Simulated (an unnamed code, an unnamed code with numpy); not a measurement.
# Rb2Te: band edges against volume, part 4 of 4

Wanted: the band edges of Rb2Te over a range of volumes. The cell was relaxed beforehand at this level; its volume lies 10.1 % under that of the starting entry.

unnamed code; DFT LDA, scalar-relativistic, plane waves, PAW.

So far, gap on the ground-state mesh (eV): step 2 (tight relaxation) 1.81; step 8 (effective masses, V/V0 1.03) 1.76; step 11 (curvature at the band edges, V/V0 0.97) 1.85; step 14 (effective masses, V/V0 0.94) 1.90; step 17 (effective masses, V/V0 0.9) 1.96.

## 19. Band mesh and path, V/V0 0.85

input.yaml

```yaml
crystal:
  lattice:
    - [0.0, 3.9142199328, 3.9142199328]
    - [3.9142199328, 0.0, 3.9142199328]
    - [3.9142199328, 3.9142199328, 0.0]
  atoms:
    - { symbol: Rb, position: [0.25, 0.25, 0.25] }
    - { symbol: Rb, position: [0.75, 0.75, 0.75] }
    - { symbol: Te, position: [0.0, 0.0, 0.0] }
kpoints:
  mp_grid: { grid: [6, 6, 6] }
  band_path:
    path:
      - [[0.0, 0.0, 0.0], [0.5, 0.0, 0.5], [0.625, 0.25, 0.625]]
      - [[0.375, 0.375, 0.75], [0.0, 0.0, 0.0], [0.5, 0.5, 0.5], [0.5, 0.25, 0.75], [0.5, 0.0, 0.5]]
    npoints: 8
hamiltonian:
  xc: lda
scf:
  occupations: { method: gaussian, width: 0.01 }
  n_extra_bands: 9
output:
  eigenvalues: true
  boltztrap: { nscf_kmesh: [10, 10, 10] }
checkpoint:
  read: start.run
  write: ck
  compress: false
  write_wavefunctions: false
  write_every: 100000
```

Command:

```console
> dft run input.yaml --threads 4 --pin off --max-ram 8192MiB --backend cpu --events-out ev --progress --plain --runs-dir out
```

Numbers of over 12 decimals in the logs are rounded to 6 here.

Output:

```text
[...]
Crystal: 3 atoms, lattice volume = 119.940 Å³
Basis set: ecut = 420 eV, 2397 PW (Γ)
Bands: 26, of which v1, the nominal top of the filled ones, is band 17 counted from 1 (16 counted from 0)
Symmetry: 48 space group operations
[...]
k-points: 16 of 216
[...]
--- Band table (eV; the first three rows and the last of 16) ---
  k-point 0: bands = [... 13 lower, -4.3884, 4.0174, 4.0174, 4.0174, 6.6302, 8.6455, 8.6455, 11.5282, ... 5 higher]
  k-point 1: bands = [... 13 lower, -4.1783, 3.8596, 4.0930, 4.0930, 7.2605, 8.7512, 8.7512, 10.6813, ... 5 higher]
  k-point 2: bands = [... 13 lower, -3.8785, 3.7528, 4.2526, 4.2526, 8.2503, 9.0458, 9.0458, 9.7328, ... 5 higher]
  k-point 15: bands = [... 13 lower, -3.6970, 3.6701, 4.2671, 4.5834, 7.3587, 8.9628, 9.7278, 10.3597, ... 5 higher]
[key lines of the parts left out:]
SCF converged after 2 iterations
Free energy (F): -13171.565836 eV
Fermi energy:    5.611256 eV
```

It took 2.9 s on 4 threads of Arm Neoverse V1, shared host; peak memory 0.38 GiB; 11 s of CPU time.

The electronic bands at the labelled points (eV, zero at the Fermi level of the run; v1 is the highest filled band, c1 the lowest empty one):

| point | v3 | v2 | v1 | c1 | c2 | c3 | c4 |
| --- | --- | --- | --- | --- | --- | --- | --- |
| Γ | -1.59 | -1.59 | -1.59 | 1.02 | 3.03 | 3.03 | 5.92 |
| halfway | -2.06 | -1.30 | -1.30 | 2.34 | 3.03 | 3.48 | 4.44 |
| X | -2.23 | -1.02 | -1.02 | 1.64 | 2.99 | 4.18 | 5.52 |
| halfway | -2.14 | -1.10 | -1.04 | 1.68 | 3.10 | 4.25 | 5.10 |
| U | -1.92 | -1.31 | -1.09 | 1.81 | 3.36 | 4.45 | 4.53 |
| jump to K | -1.92 | -1.31 | -1.09 | 1.81 | 3.36 | 4.45 | 4.53 |
| halfway | -1.85 | -1.41 | -1.39 | 2.48 | 3.26 | 3.33 | 4.71 |
| Γ | -1.59 | -1.59 | -1.59 | 1.02 | 3.03 | 3.03 | 5.92 |
| halfway | -1.83 | -1.44 | -1.44 | 2.20 | 3.27 | 3.27 | 4.59 |
| L | -1.84 | -1.27 | -1.27 | 3.07 | 3.34 | 3.67 | 3.67 |
| halfway | -1.74 | -1.47 | -1.17 | 2.19 | 3.67 | 3.96 | 4.08 |
| W | -1.65 | -1.65 | -1.03 | 1.79 | 3.73 | 3.73 | 4.57 |
| halfway | -2.06 | -1.21 | -1.02 | 1.71 | 3.20 | 4.22 | 4.95 |
| X | -2.23 | -1.02 | -1.02 | 1.64 | 2.99 | 4.18 | 5.52 |

On this path the gap is indirect, 2.04 eV, with the valence top at X and the conduction bottom at Γ. The least direct gap is 2.61 eV.

## 20. Effective masses, V/V0 0.85

input.yaml, the sections that differ from step 19:

```yaml
kpoints:
  mp_grid: { grid: [6, 6, 6] }
output:
  eigenvalues: true
  eigenstates:
    kpoints:
      - [0.0, 0.0, 0.0]
      - [0.0, 0.00498374, 0.00498374]
      - [0.00498374, 0.0, 0.00498374]
      - [0.00498374, 0.00498374, 0.0]
      - [0.003524036, 0.003524036, 0.007048072]
      - [-0.003524036, 0.003524036, 0.0]
      - [0.003524036, 0.007048072, 0.003524036]
      - [-0.003524036, 0.0, 0.003524036]
      [... 151 more points cut here ...]
# crystal, hamiltonian, scf, checkpoint: as in step 19
```

Output:

```text
[...]
Crystal: 3 atoms, lattice volume = 119.940 Å³
Basis set: ecut = 420 eV, 2397 PW (Γ)
Bands: 26, of which v1, the nominal top of the filled ones, is band 17 counted from 1 (16 counted from 0)
Symmetry: 48 space group operations
[...]
k-points: 16 of 216
[...]
--- Band table (eV; the first three rows and the last of 16) ---
  k-point 0: bands = [... 13 lower, -4.3884, 4.0174, 4.0174, 4.0174, 6.6302, 8.6455, 8.6455, 11.5282, ... 5 higher]
  k-point 1: bands = [... 13 lower, -4.1783, 3.8596, 4.0930, 4.0930, 7.2605, 8.7512, 8.7512, 10.6813, ... 5 higher]
  k-point 2: bands = [... 13 lower, -3.8785, 3.7528, 4.2526, 4.2526, 8.2503, 9.0458, 9.0458, 9.7328, ... 5 higher]
  k-point 15: bands = [... 13 lower, -3.6970, 3.6701, 4.2671, 4.5834, 7.3587, 8.9628, 9.7278, 10.3597, ... 5 higher]
[key lines of the parts left out:]
SCF converged after 2 iterations
Free energy (F): -13171.565836 eV
Fermi energy:    5.611256 eV
```

The job ended after 5.3 s (4 threads; peak memory 0.49 GiB; 20 s of CPU time).

At V/V0 = 0.85 the gap is 2.04 eV, from X to Γ, against 1.96 eV (X to Γ) at 0.9.

## 21. The series

This step: DFT LDA, scalar-relativistic, plane waves, PAW (unnamed code with numpy post-processing).

Series, by row:

```csv
V/V0,pressure (GPa),gap (eV),VBM,CBM,electron conductivity mass (m_e),hole conductivity mass (m_e)
1.06,-0.77,1.72,X,Γ,0.278,7.16
1.03,-0.42,1.763,X,Γ,0.277,6.18
0.97,0.49,1.852,X,Γ,0.277,4.65
0.94,1.07,1.898,X,Γ,0.276,4.06
0.9,2.02,1.96,X,Γ,0.276,3.41
0.85,3.54,2.038,X,Γ,0.274,2.77
```

Table of gap by pressure:

```
pressure (GPa)  gap (eV)
         -0.77      1.72
         -0.42      1.76
          0.49      1.85
          1.07      1.90
          2.02      1.96
          3.54      2.04
```

## 22. Results

```yaml
v_v0_first_and_last: 1.06 and 0.85
pressure_gpa_first_and_last: -0.77 and 3.54
gap_ev_first_and_last: 1.72 and 2.038
electron_conductivity_mass_m_e_first_and_last: 0.278 and 0.274
hole_conductivity_mass_m_e_first_and_last: 7.16 and 2.77
```

In words: A parabola through the 4 points from -0.8 to 1.1 GPa with the conduction minimum at Γ gives a gap of 1.81 eV and a slope of 101 meV/GPa at zero pressure. The gap opens with pressure over the whole range. A real crystal may change phase within this range. Semilocal functionals usually give gaps that are too small, and light masses that are too light along with them. Spin–orbit coupling is left out, which can shift and split bands of the heavier elements.

[Launcher and loader lines and one remark on files are left out of these logs.]

[Logs are printed without paths, hosts, clocks, repeated set-up lines and the standing remarks that a program may print on its own settings, such as how far it seeks lower states.]

[Hosts, paths, dates, database ids (printed as entryN), source tags and the programs' standing remarks are cut or masked in the printed files.]
